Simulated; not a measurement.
# Screening in Na2CaMgP2O8 (P-3m1), part 2 of 2

Aim: the electronic dielectric constant of Na2CaMgP2O8 (P-3m1) by perturbation theory, a sum over states and the RPA step of G0W0.

Linear response on LDA, plane waves, PAW. Known limits of the many-body steps: not at the basis limit; coarse k mesh.

So far. Step 2 (Response to a homogeneous field): One over ε∞ averages 0.36, above the quarter of exact exchange in PBE0, which should therefore fall short. Step 3 (Independent-particle spectrum): The sum gives ε∞ = 2.95 and 3.13 without local fields.

### Step 3. Independent-particle spectrum (continued)

Level of this step: independent-particle optics on LDA, plane waves, PAW.

Independent particles, no local fields, Gaussian width 0.2 eV. ε₁ against photon energy:

| photon energy (eV) | xx=yy | zz |
| --- | --- | --- |
| 0 | 2.91 | 3.09 |
| 1 | 2.93 | 3.11 |
| 2 | 3.00 | 3.20 |
| 3 | 3.18 | 3.37 |
| 4 | 3.46 | 3.71 |
| 5 | 3.59 | 4.39 |
| 6 | 3.56 | 4.33 |
| 7 | 4.19 | 4.69 |
| 8 | 4.38 | 3.51 |
| 9 | 2.33 | 2.57 |
| 10 | 2.84 | 1.59 |
| 11 | 1.61 | 0.765 |
| 12 | 1.06 | 0.979 |
| 13 | 1.32 | 1.74 |
| 14 | 0.851 | 0.775 |
| 15 | 0.754 | 0.466 |
| 16 | 0.242 | 0.611 |
| 17 | 0.388 | 0.288 |
| 18 | 0.117 | 0.148 |
| 19 | 0.204 | 0.489 |
| 20 | 0.319 | 0.464 |
| 21 | 0.447 | 0.514 |
| 22 | 0.445 | 0.441 |
| 23 | 0.561 | 0.514 |
| 24 | 0.726 | 0.679 |
| 25 | 0.701 | 0.793 |

### Step 4. RPA screening from the G0W0 run

G0W0 replaces the xc potential by the self-energy, built once from these orbitals. Only a window of levels is corrected, while the sums run over the empty bands that the input names.

This step: G0W0 on LDA, plane waves, PAW.

Input file input.yaml:

```yaml
crystal:
  lattice:
    - [5.309, 0.0, 0.0]
    - [-2.6545, 4.5977288687, 0.0]
    - [0.0, 0.0, 7.237]
  atoms:
    - { symbol: Na, position: [0.3333333333, 0.6666666667, 0.7042996018] }
    - { symbol: Na, position: [0.6666666667, 0.3333333333, 0.2957003982] }
    - { symbol: Ca, position: [0.0, 0.0, 0.5] }
    - { symbol: Mg, position: [0.0, 0.0, 0.0] }
    - { symbol: P, position: [0.3333333333, 0.6666666667, 0.1970762484] }
    - { symbol: P, position: [0.6666666667, 0.3333333333, 0.8029237516] }
    - { symbol: O, position: [0.3333333333, 0.6666666667, -0.0106699007] }
    - { symbol: O, position: [0.6666666667, 0.3333333333, 1.0106699007] }
    - { symbol: O, position: [0.174395379, 0.825604621, 0.271664958] }
    - { symbol: O, position: [0.174395379, 0.3487907579, 0.271664958] }
    - { symbol: O, position: [0.6512092421, 0.825604621, 0.271664958] }
    - { symbol: O, position: [0.825604621, 0.174395379, 0.728335042] }
    - { symbol: O, position: [0.3487907579, 0.174395379, 0.728335042] }
    - { symbol: O, position: [0.825604621, 0.6512092421, 0.728335042] }
kpoints:
  mp_grid: { grid: [6, 6, 2] }
hamiltonian:
  xc: lda
scf:
  occupations: { method: fixed }
gw:
  n_empty_bands: 811
  ecut_chi: 160.0
  qp_bands: [v4, c4]
  qp_kpoints: band_edges
  screening: { model: contour_deformation }
```

Launch:

```console
> dft run input.yaml --threads 3 --pin off --max-ram 92160MiB --backend cuda --events-out ev --progress --plain --runs-dir out --devices 1 --max-vram 13GiB  # rebuilt from the run's record
```

Numbers of over 12 decimals in the logs are rounded to 6 here.

Log:

```text
GPUs: using 1 of 1 available (devices: 1).
[...]
GPU FFT provider: cuFFT
GPU libraries: cuBLAS 13.8.2, cuFFT 12.4.0, cuSOLVER 12.3.4
Crystal: 14 atoms, lattice volume = 176.650 Å³
Basis set: ecut = 420 eV, 3439 PW (Γ)
Bands: 62, of which v1, the nominal top of the filled ones, is band 48 counted from 1 (47 counted from 0)
Symmetry: 12 space group operations
[...]
k-points: 14 of 72
[...]
0    52     10.6869    -7.1082    -4.6544   -14.0416  0.8308    13.0332    12.9659  root
[...]
13    49      9.7086    -7.9073    -3.7816   -13.1972  0.8255    11.2424    11.2168  root
    13    50     10.1246    -6.1051    -3.8228   -11.5556  0.8418    11.7808    11.7523  root
    13    51     10.1246    -6.1051    -3.8228   -11.5556  0.8418    11.7808    11.7523  root
    13    52     10.8679    -6.7255    -4.5152   -13.3033  0.8312    12.9863    12.9305  root
[key lines of the parts left out:]
SCF converged after 8 iterations
Free energy (F): -12515.264751 eV
Fermi energy:    4.392538 eV
```

Wall time 2.1 min (1 × NVIDIA H100 80GB HBM3 (shared by 6 runs) with 3 threads of AMD EPYC 7R13 (Zen 3), shared host); peak memory 3.5 GiB; 3.2 min of CPU time.

This step gave:

- bands summed: 859
- RPA ε∞ on this mesh (eigenvalues): 2.688, 2.688, 2.757
- plane waves in the screening matrix: 807
- G0W0 gap on the mesh: 5.586 eV
- k of the valence top: 0, 0.1667, 0
- k of the conduction bottom: 0, 0, 0
- starting gap on the mesh: 3.029 eV
- least direct G0W0 gap on the computed points: 5.614 eV

The gap on the mesh goes from 3.03 eV to 5.59 eV, a correction of +2.56 eV. Between the two edge states, bare exchange in place of the xc potential would open the gap by 10.12 eV, and correlation takes back 7.56 eV.

Mean over the mesh in bins of 0.25 1/Å. The static inverse dielectric function, diagonal by length of q+G:

length of q+G (Å⁻¹), static inverse dielectric function, diagonal and a bar from the least value:
```
     0.23      0.381 
     0.52      0.410 #
     0.75      0.449 ###
     1.26      0.548 ########
     1.50      0.595 ###########
     1.76      0.649 #############
     2.00      0.695 ################
     2.26      0.737 ##################
     2.75      0.803 #####################
     3.01      0.831 #######################
     3.25      0.853 ########################
     3.50      0.872 #########################
     3.75      0.888 #########################
     4.00      0.902 ##########################
     4.50      0.925 ###########################
     4.76      0.935 ############################
     5.00      0.944 ############################
     5.25      0.951 #############################
     5.50      0.958 #############################
     6.00      0.970 ##############################
     6.25      0.975 ##############################
     6.43      0.978 ##############################
```

### Step 5. The values together

Times are wall times on 1 × NVIDIA H100 80GB HBM3 (shared by 6 runs) with 3 threads of AMD EPYC 7R13 (Zen 3), shared host, good to a factor of about two.

| method | mesh | ε∞, low | middle | high | mean | time |
| --- | --- | --- | --- | --- | --- | --- |
| perturbation theory (local fields and xc kernel) | 6×6×4 | 2.78 | 2.78 | 2.87 | 2.81 | 41 s |
| sum over states (no local fields) | 6×6×4 | 2.95 | 2.95 | 3.13 | 3.01 | 76 s |
| RPA with local fields, on the GW mesh | 6×6×2 | 2.69 | 2.69 | 2.76 | 2.71 | 2.1 min |

### Step 6. Outcome

| Item | Value |
| --- | --- |
| perturbation theory (local fields and xc kernel) | 2.78, 2.78, 2.87 |
| sum over states (no local fields) | 2.95, 2.95, 3.13 |
| RPA with local fields, on the GW mesh | 2.69, 2.69, 2.76 |

What this shows: Mean Born effective charge: Na1 1.11, Ca3 2.56, Mg4 2.50, P5 3.32, O7 -1.59, O9 -1.79 e. Distinct peaks of the ε₂ (xx=yy) stand at 8.7, 10.5, 13.7 and 15.1 eV; the one at 8.7 eV is strongest. Distinct peaks of the loss function (xx=yy) stand at 21.8 and 24.9 eV; the one at 21.8 eV is strongest. The sum without local fields gives 3.01 in the mean against 2.81 by perturbation theory; local fields lower ε∞ and the xc kernel gives part of it back, though the sum also carries the error of its own mesh. The RPA values on the 6×6×2 mesh average 0.96 times those of perturbation theory (means 2.71 and 2.81). Without the xc kernel RPA should lie a little lower, as the mean does. LDA usually puts the gap too low, which tends to raise ε∞. Ions are clamped, so the lattice part of the static constant is not in these numbers.

[Paths, hosts, dates, memory and timing lines, banners, echoed tables and standing remarks are left out of the program output.]

[Logs are printed without paths, hosts, clocks, repeated set-up lines and the standing remarks that a program may print on its own settings, such as how far it seeks lower states.]

[Runs of the session that timed out or met a known fault of the program may be left out.]

[Cells called generated may have been cut or substituted from an entry of the Crystallography Open Database or the Materials Project.]

[Hosts, paths, dates, database ids (printed as entryN), source tags and the programs' standing remarks are cut or masked in the printed files.]
